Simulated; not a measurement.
## How fast states decay through NaLaS2

How good a tunnel barrier is NaLaS2, and along which direction does it leak most?

Program: an electronic-structure code. Level of theory: PBE DFT, plane waves, PAW files, in the first sound run; inputs show where later runs differ. Results are calculated unless marked as measured.

Report form: the programs' logs are mostly left out.

### 1. The starting structure

It takes space group R-3m (No. 166, trigonal). The conventional cell has a = 4.217 Å, b = 4.217 Å, c = 19.851 Å, α = 90.00°, β = 90.00°, γ = 120.00°. Na has 6 S at 2.99 Å nearest. Nearest to La lie 6 S at 2.90 Å. Nearest to S lie 3 La at 2.90 Å and 3 Na at 2.99 Å. Farther neighbours and most contacts between anions are not listed.

As a file:

```cif
data_structure
_symmetry_space_group_name_H-M 'P 1'
_symmetry_Int_Tables_number 1
_cell_length_a 7.0509
_cell_length_b 7.0509
_cell_length_c 7.0509
_cell_angle_alpha 34.800
_cell_angle_beta 34.800
_cell_angle_gamma 34.800
_cell_volume 101.91
loop_
_atom_site_label
_atom_site_type_symbol
_atom_site_fract_x
_atom_site_fract_y
_atom_site_fract_z
_atom_site_occupancy
Na1 Na 0.50000 0.50000 0.50000 1
La2 La 0.00000 0.00000 0.00000 1
S3 S 0.74563 0.74563 0.74563 1
S4 S 0.25437 0.25437 0.25437 1
```

### 2. Band edges

The energy window and the wavevectors of the next steps follow from the band edges, so these are searched first, off the mesh as well.

File input.yaml:

```yaml
crystal:
  lattice:
    - [2.1085211027, 1.2173552262, 6.6171558455]
    - [-2.1085211027, 1.2173552262, 6.6171558455]
    - [0.0, -2.4347104525, 6.6171558455]
  atoms:
    - { symbol: Na, position: [0.5, 0.5, 0.5] }
    - { symbol: La, position: [0.0, 0.0, 0.0] }
    - { symbol: S, position: [0.74563191, 0.74563191, 0.74563191] }
    - { symbol: S, position: [0.25436809, 0.25436809, 0.25436809] }
kpoints:
  mp_grid: { grid: [6, 6, 6] }
  band_path: { path: [VBM, CBM], npoints: 30 }
scf:
  occupations: { method: fixed }
hamiltonian:
  xc: pbe
output:
  eigenvalues: true
```

Started as:

```bash
dft run input.yaml --threads 2 --pin off --max-ram 4096MiB --backend cpu --events-out ev --progress --plain --runs-dir out
```

Run time: 11 s. Hardware: 2 threads of Intel Xeon Platinum 8488C (Sapphire Rapids), shared host; peak memory 0.44 GiB.

This step gave:

```
free energy         : -9548.0922 eV
Fermi energy        : 5.307 eV
gap on the k-mesh   : 2.568 eV
gap on path         : 2.557 eV, by band count; negative where bands overlap
direct gap on path  : 2.960 eV
edge places on path : 0, 0.7293 1/A along the path
```

The electronic bands at the labelled points (eV, zero at the Fermi level (highest filled level under fixed occupations); v1 is the highest filled band, c1 the lowest empty one):

| point | v4 | v3 | v2 | v1 | c1 | c2 | c3 | c4 |
| --- | --- | --- | --- | --- | --- | --- | --- | --- |
| VBM | -1.38 | -0.59 | -0.23 | 0.01 | 3.34 | 3.70 | 3.82 | 3.86 |
| halfway | -1.36 | -1.17 | -0.39 | -0.22 | 3.05 | 3.64 | 3.70 | 3.78 |
| CBM | -1.20 | -0.84 | -0.43 | -0.39 | 2.57 | 3.61 | 3.69 | 3.80 |

The searched edges give 2.56 eV, against 2.57 eV on the mesh.

### 3. Decaying states in the gap, plane (101)

This step: PBE DFT, plane waves, PAW files; complex bands by layer matching along the plane's normal.

The same crystal is laid in a cell whose first two vectors span the (101) plane (indices of the standard conventional cell, whose axes can be ordered otherwise than in the bulk input). At fixed energy and wavevector in the plane the solver finds all kz, real and complex. A few wavevectors are listed, (0, 0), (0, -0.5) and (-0.5, 0) in units of the plane's reciprocal vectors; the slowest state needn't be among them.

File input.yaml:

```yaml
crystal:
  lattice:
    - [4.2170422054, 0.0, 0.0]
    - [-2.1085211027, 6.7282022287, 0.0]
    - [2.1085211027, 0.6607799661, 3.591789743]
  atoms:
    - { symbol: Na, position: [0.0, 0.5, 0.5] }
    - { symbol: La, position: [0.0, 0.0, 0.0] }
    - { symbol: S, position: [0.50873618, 0.76310427, 0.74563191] }
    - { symbol: S, position: [0.49126382, 0.23689573, 0.25436809] }
kpoints:
  mp_grid: { grid: [7, 7, 7] }
scf:
  occupations: { method: fixed }
hamiltonian:
  xc: pbe
output:
  eigenvalues: true
  transmission:
    leads: [[0, 0]]
    kpoints: [[0.0, 0.0], [0.0, -0.5], [-0.5, 0.0]]
    e_range: [-1.0, 3.56]
    de: 0.11
```

Elapsed: 42 s, on 2 threads; peak memory 0.8 GiB; 65 s of CPU time.

This step gave:

| Quantity | Value |
| --- | --- |
| free energy | -9548.0925 eV |
| gap on the k-mesh | 2.613 eV |
| level to which the leads are filled | 1.306 eV from the Fermi level |
| decay constant at the filling level, zone centre | 0.2819 Å⁻¹ |
| decay constant at the filling level, slowest listed point | 0.2819 Å⁻¹ |

K parallel (0, 0); values up to 1.5 1/Å, a degenerate pair printed once or twice; energies at which all values exceed this have no row. Im kz of the slowest decaying states against energy, zero at the highest filled level on the SCF mesh:

| energy (eV) | decay 1 (Å⁻¹) | decay 2 (Å⁻¹) | decay 3 (Å⁻¹) | decay 4 (Å⁻¹) |
| --- | --- | --- | --- | --- |
| -1.00 | 0.321 | 0.330 | 0.752 | 1.19 |
| -0.78 | 0.0794 | 0.336 | 0.345 | 0.745 |
| -0.56 | 0.0546 | 0.312 | 0.327 | 0.739 |
| -0.34 | 0.0909 | 0.172 | 0.292 | 0.734 |
| -0.12 | 0.187 | 0.202 | 0.344 | 0.729 |
| -0.01 | 0.0618 | 0.0801 | 0.172 | 0.234 |
| 0.10 | 0.127 | 0.190 | 0.259 | 0.259 |
| 0.32 | 0.182 | 0.275 | 0.300 | 0.348 |
| 0.54 | 0.218 | 0.320 | 0.332 | 0.397 |
| 0.76 | 0.243 | 0.351 | 0.357 | 0.429 |
| 0.98 | 0.262 | 0.371 | 0.378 | 0.450 |
| 1.20 | 0.276 | 0.386 | 0.396 | 0.463 |
| 1.53 | 0.290 | 0.399 | 0.418 | 0.473 |
| 1.75 | 0.295 | 0.402 | 0.429 | 0.473 |
| 1.97 | 0.297 | 0.401 | 0.437 | 0.470 |
| 2.19 | 0.296 | 0.397 | 0.442 | 0.463 |
| 2.41 | 0.292 | 0.387 | 0.442 | 0.453 |
| 2.63 | 0.286 | 0.369 | 0.433 | 0.439 |
| 2.85 | 0.277 | 0.339 | 0.406 | 0.422 |
| 3.07 | 0.264 | 0.293 | 0.325 | 0.330 |
| 3.29 | 0.247 | 0.302 | 0.332 | 0.378 |
| 3.51 | 0.225 | 0.270 | 0.316 | 0.363 |

K parallel (0, -0.5); values up to 1.5 1/Å, a degenerate pair printed once or twice; energies at which all values exceed this have no row. Table of Im kz of the slowest decaying states by energy, zero at the highest filled level on the SCF mesh:

| energy (eV) | decay 1 (Å⁻¹) | decay 2 (Å⁻¹) | decay 3 (Å⁻¹) | decay 4 (Å⁻¹) |
| --- | --- | --- | --- | --- |
| -1.00 | 0.0792 | 0.111 | 0.287 | 0.858 |
| -0.78 | 0.316 | 0.833 | 1.02 | 1.09 |
| -0.56 | 0.0424 | 0.120 | 0.255 | 0.807 |
| -0.34 | 0.187 | 0.349 | 0.782 | 0.903 |
| -0.12 | 0.0937 | 0.0941 | 0.181 | 0.300 |
| -0.01 | 0.145 | 0.160 | 0.271 | 0.332 |
| 0.10 | 0.180 | 0.201 | 0.325 | 0.357 |
| 0.32 | 0.227 | 0.258 | 0.393 | 0.394 |
| 0.54 | 0.261 | 0.298 | 0.416 | 0.437 |
| 0.76 | 0.286 | 0.328 | 0.430 | 0.466 |
| 0.98 | 0.305 | 0.352 | 0.436 | 0.484 |
| 1.20 | 0.320 | 0.372 | 0.436 | 0.496 |
| 1.53 | 0.336 | 0.399 | 0.421 | 0.504 |
| 1.75 | 0.343 | 0.400 | 0.421 | 0.500 |
| 1.97 | 0.348 | 0.366 | 0.436 | 0.457 |
| 2.19 | 0.313 | 0.350 | 0.422 | 0.437 |
| 2.41 | 0.219 | 0.349 | 0.402 | 0.417 |
| 2.63 | 0.347 | 0.378 | 0.395 | 0.467 |
| 2.85 | 0.342 | 0.350 | 0.372 | 0.450 |
| 3.07 | 0.322 | 0.336 | 0.342 | 0.430 |
| 3.29 | 0.293 | 0.301 | 0.328 | 0.409 |
| 3.51 | 0.168 | 0.280 | 0.319 | 0.396 |

K parallel (-0.5, 0); values up to 1.5 1/Å, a degenerate pair printed once or twice; energies at which all values exceed this have no row. The Im kz of the slowest decaying states by energy, zero at the highest filled level on the SCF mesh:

| energy (eV) | decay 1 (Å⁻¹) | decay 2 (Å⁻¹) | decay 3 (Å⁻¹) | decay 4 (Å⁻¹) |
| --- | --- | --- | --- | --- |
| -1.00 | 0.250 | 0.409 | 0.822 | 1.37 |
| -0.78 | 0.0940 | 0.183 | 0.558 | 0.795 |
| -0.56 | 0.166 | 0.618 | 0.787 | 1.32 |
| -0.34 | 0.114 | 0.150 | 0.638 | 0.784 |
| -0.12 | 0.131 | 0.181 | 0.197 | 0.373 |
| -0.01 | 0.172 | 0.223 | 0.232 | 0.435 |
| 0.10 | 0.202 | 0.244 | 0.269 | 0.484 |
| 0.32 | 0.247 | 0.275 | 0.322 | 0.561 |
| 0.54 | 0.280 | 0.296 | 0.359 | 0.620 |
| 0.76 | 0.306 | 0.309 | 0.387 | 0.612 |
| 0.98 | 0.316 | 0.325 | 0.408 | 0.601 |
| 1.20 | 0.317 | 0.340 | 0.422 | 0.590 |
| 1.53 | 0.305 | 0.354 | 0.436 | 0.574 |
| 1.75 | 0.288 | 0.358 | 0.440 | 0.565 |
| 1.97 | 0.260 | 0.357 | 0.439 | 0.558 |
| 2.19 | 0.218 | 0.351 | 0.435 | 0.552 |
| 2.41 | 0.148 | 0.338 | 0.427 | 0.549 |
| 2.63 | 0.313 | 0.413 | 0.549 | 0.681 |
| 2.85 | 0.268 | 0.393 | 0.555 | 0.695 |
| 3.07 | 0.161 | 0.363 | 0.584 | 0.588 |
| 3.29 | 0.323 | 0.460 | 0.573 | 0.721 |
| 3.51 | 0.319 | 0.342 | 0.485 | 0.606 |

At the listed wavevectors the last open channel is at -0.12 eV and the next at +2.63 eV on the grid. At +1.31 eV, the grid energy nearest the filling level (the middle of the gap on the SCF mesh), the slowest state at the listed wavevectors decays with κ = 0.282 Å⁻¹, its amplitude falling by e over 3.5 Å. Through 1 nm of this crystal that state's transmission falls by exp(−2 × 0.282 Å⁻¹ × 10 Å) = 0.0036.

### 4. Decay over the two-dimensional zone

The listed points could miss the slowest state, so one energy near mid-gap is solved on a mesh of 16×8.

Changes to input.yaml since step 3:

```diff
@@ -18,6 +18,2 @@
   eigenvalues: true
-  transmission:
-    leads: [[0, 0]]
-    kpoints: [[0.0, 0.0], [0.0, -0.5], [-0.5, 0.0]]
-    e_range: [-1.0, 3.56]
-    de: 0.11
+  transmission: { leads: [[0, 0]], kmesh: [16, 8], e_range: [1.28, 1.29], de: 0.05 }
```

Run time: 98 s. Hardware: 2 threads; peak memory 0.81 GiB.

This step gave:

```
least decay constant on the mesh : 0.2805 Å⁻¹
```

Slowest decay constant (1/Å; 0 where a channel is open) over k1 and k2. At 1.2800 eV from the Fermi level.

Ten even steps from '0' (0.281) to '9' (0.378):
```
4567557849866654
6666556637756655
4666446416655753
3466546404645664
4357556614644666
6556657736655666
4456668948755765
3456658949856654
```
Columns: k1 (b1) from -0.5 to 0.438; rows upwards: k2 (b2) from -0.5 to 0.375.

The least value on the mesh is 0.281 Å⁻¹ at +1.28 eV. At that energy the listed points give about 0.280 Å⁻¹ by interpolation, so the mesh holds no clearly slower state.

### 5. Complex bands, plane (001)

The same for the (001) plane, at (0, 0), (-0.5, -0.5) and (0.0833, -0.0833), to see how the decay depends on direction.

File input.yaml:

```yaml
crystal:
  lattice:
    - [4.2170422054, 0.0, 0.0]
    - [2.1085211027, 3.6520656787, 0.0]
    - [0.0, 2.4347104525, 6.6171558455]
  atoms:
    - { symbol: Na, position: [0.5, 0.0, 0.5] }
    - { symbol: La, position: [0.0, 0.0, 0.0] }
    - { symbol: S, position: [0.74563191, 0.50873618, 0.23689573] }
    - { symbol: S, position: [0.25436809, 0.49126382, 0.76310427] }
kpoints:
  mp_grid: { grid: [7, 7, 7] }
scf:
  occupations: { method: fixed }
hamiltonian:
  xc: pbe
output:
  eigenvalues: true
  transmission:
    leads: [[0, 0]]
    kpoints: [[0.0, 0.0], [-0.5, -0.5], [0.0833, -0.0833]]
    e_range: [-1.0, 3.56]
    de: 0.11
```

The job ended after 17 s (2 threads; peak memory 0.54 GiB; 21 s of CPU time).

Numbers from this step:

```
decay constant at the filling level, zone centre          : 0.2903 Å⁻¹
decay constant at the filling level, slowest listed point : 0.2903 Å⁻¹
```

K parallel (0, 0); values up to 1.5 1/Å, a degenerate pair printed once or twice; energies at which all values exceed this have no row. Im kz of the slowest decaying states against energy, zero at the highest filled level on the SCF mesh:

| energy (eV) | decay 1 (Å⁻¹) | decay 2 (Å⁻¹) | decay 3 (Å⁻¹) | decay 4 (Å⁻¹) |
| --- | --- | --- | --- | --- |
| -1.00 | 0.392 | 0.890 | 1.22 | 1.24 |
| -0.78 | 0.402 | 0.874 | 1.20 | 1.22 |
| -0.67 | 0.392 | 0.866 | 1.19 | 1.21 |
| -0.45 | 0.339 | 0.849 | 1.17 | 1.18 |
| -0.23 | 0.161 | 0.832 | 1.15 | 1.15 |
| -0.12 | 0.823 | 1.14 | 1.15 | - |
| -0.01 | 0.0626 | 0.221 | 0.814 | 1.13 |
| 0.10 | 0.119 | 0.327 | 0.805 | 1.11 |
| 0.21 | 0.154 | 0.390 | 0.796 | 1.10 |
| 0.43 | 0.202 | 0.468 | 0.777 | 1.08 |
| 0.65 | 0.235 | 0.518 | 0.757 | 1.05 |
| 0.76 | 0.248 | 0.537 | 0.747 | 1.04 |
| 0.98 | 0.269 | 0.566 | 0.726 | 1.01 |
| 1.20 | 0.284 | 0.586 | 0.704 | 0.984 |
| 1.31 | 0.290 | 0.594 | 0.692 | 0.971 |
| 1.53 | 0.300 | 0.604 | 0.669 | 0.945 |
| 1.75 | 0.306 | 0.610 | 0.644 | 0.918 |
| 1.86 | 0.307 | 0.610 | 0.631 | 0.905 |
| 2.08 | 0.309 | 0.604 | 0.609 | 0.878 |
| 2.30 | 0.307 | 0.575 | 0.603 | 0.851 |
| 2.41 | 0.305 | 0.560 | 0.598 | 0.837 |
| 2.63 | 0.300 | 0.527 | 0.584 | 0.809 |
| 2.74 | 0.296 | 0.510 | 0.576 | 0.794 |
| 2.96 | 0.287 | 0.472 | 0.553 | 0.763 |
| 3.18 | 0.276 | 0.430 | 0.520 | 0.690 |
| 3.29 | 0.271 | 0.407 | 0.498 | 0.636 |
| 3.51 | 0.290 | 0.371 | 0.430 | 0.691 |

K parallel (-0.5, -0.5); values up to 1.5 1/Å, a degenerate pair printed once or twice; energies at which all values exceed this have no row. The Im kz of the slowest decaying states by energy, zero at the highest filled level on the SCF mesh:

| energy (eV) | decay 1 (Å⁻¹) | decay 2 (Å⁻¹) | decay 3 (Å⁻¹) | decay 4 (Å⁻¹) |
| --- | --- | --- | --- | --- |
| -1.00 | 0.132 | 0.248 | 0.944 | - |
| -0.78 | 0.0937 | 0.268 | 0.928 | 1.48 |
| -0.67 | 0.133 | 0.248 | 0.921 | 1.46 |
| -0.45 | 0.0440 | 0.0844 | 0.905 | 1.43 |
| -0.23 | 0.113 | 0.182 | 0.303 | 0.889 |
| -0.12 | 0.219 | 0.255 | 0.387 | 0.880 |
| -0.01 | 0.247 | 0.329 | 0.457 | 0.872 |
| 0.10 | 0.268 | 0.381 | 0.522 | 0.864 |
| 0.21 | 0.285 | 0.421 | 0.590 | 0.856 |
| 0.43 | 0.310 | 0.483 | 0.792 | 0.842 |
| 0.65 | 0.326 | 0.529 | 0.839 | 0.894 |
| 0.76 | 0.331 | 0.548 | 0.842 | 0.938 |
| 0.98 | 0.336 | 0.580 | 0.756 | 1.10 |
| 1.20 | 0.335 | 0.607 | 0.720 | 1.15 |
| 1.31 | 0.332 | 0.618 | 0.689 | 0.724 |
| 1.53 | 0.321 | 0.639 | 0.661 | 0.705 |
| 1.75 | 0.301 | 0.650 | 0.658 | 0.677 |
| 1.86 | 0.288 | 0.654 | 0.666 | 1.24 |
| 2.08 | 0.253 | 0.635 | 0.683 | 1.28 |
| 2.30 | 0.198 | 0.616 | 0.699 | 1.24 |
| 2.41 | 0.157 | 0.607 | 0.709 | 1.22 |
| 2.63 | 0.587 | 0.731 | 1.16 | 1.24 |
| 2.74 | 0.576 | 0.745 | 1.12 | 1.20 |
| 2.96 | 0.553 | 0.799 | 1.01 | 1.14 |
| 3.18 | 0.0635 | 0.478 | 0.577 | 0.874 |
| 3.29 | 0.126 | 0.431 | 0.594 | 0.854 |
| 3.51 | 0.173 | 0.285 | 0.671 | 0.798 |

K parallel (0.0833, -0.0833); values up to 1.5 1/Å, a degenerate pair printed once or twice; energies at which all values exceed this have no row. The Im kz of the slowest decaying states by energy, zero at the highest filled level on the SCF mesh:

| energy (eV) | decay 1 (Å⁻¹) | decay 2 (Å⁻¹) | decay 3 (Å⁻¹) | decay 4 (Å⁻¹) |
| --- | --- | --- | --- | --- |
| -1.00 | 0.199 | 0.336 | 0.991 | 1.28 |
| -0.78 | 0.120 | 0.345 | 0.978 | 1.26 |
| -0.56 | 0.00841 | 0.0885 | 0.296 | 0.965 |
| -0.34 | 0.0462 | 0.216 | 0.951 | 1.20 |
| -0.12 | 0.262 | 0.937 | 1.17 | 1.38 |
| -0.01 | 0.309 | 0.930 | 1.16 | 1.37 |
| 0.10 | 0.177 | 0.336 | 0.923 | 1.15 |
| 0.32 | 0.323 | 0.419 | 0.908 | 1.12 |
| 0.54 | 0.360 | 0.477 | 0.893 | 1.09 |
| 0.76 | 0.387 | 0.513 | 0.876 | 1.06 |
| 0.98 | 0.407 | 0.538 | 0.859 | 1.03 |
| 1.20 | 0.422 | 0.554 | 0.841 | 0.995 |
| 1.53 | 0.436 | 0.569 | 0.798 | 0.825 |
| 1.75 | 0.441 | 0.573 | 0.759 | 0.818 |
| 1.97 | 0.442 | 0.573 | 0.725 | 0.800 |
| 2.19 | 0.441 | 0.570 | 0.690 | 0.772 |
| 2.41 | 0.435 | 0.564 | 0.653 | 0.735 |
| 2.63 | 0.426 | 0.555 | 0.612 | 0.689 |
| 2.85 | 0.410 | 0.542 | 0.566 | 0.630 |
| 3.07 | 0.383 | 0.511 | 0.525 | 0.545 |
| 3.29 | 0.441 | 0.449 | 0.503 | 0.789 |
| 3.51 | 0.244 | 0.345 | 0.464 | 0.473 |

At the listed wavevectors the last open channel is at -0.01 eV and the next at +2.63 eV on the grid. At +1.31 eV, the grid energy nearest the filling level (the middle of the gap on the SCF mesh), the slowest state at the listed wavevectors decays with κ = 0.290 Å⁻¹, its amplitude falling by e over 3.4 Å; the first such run, plane (101), gave 0.282 Å⁻¹.

(Part 1 of 2 ends here.)

[Logs are printed without paths, hosts, clocks, repeated set-up lines and the standing remarks that a program may print on its own settings, such as how far it seeks lower states.]

[Hosts, paths, dates, database ids (printed as entryN), source tags and the programs' standing remarks are cut or masked in the printed files.]
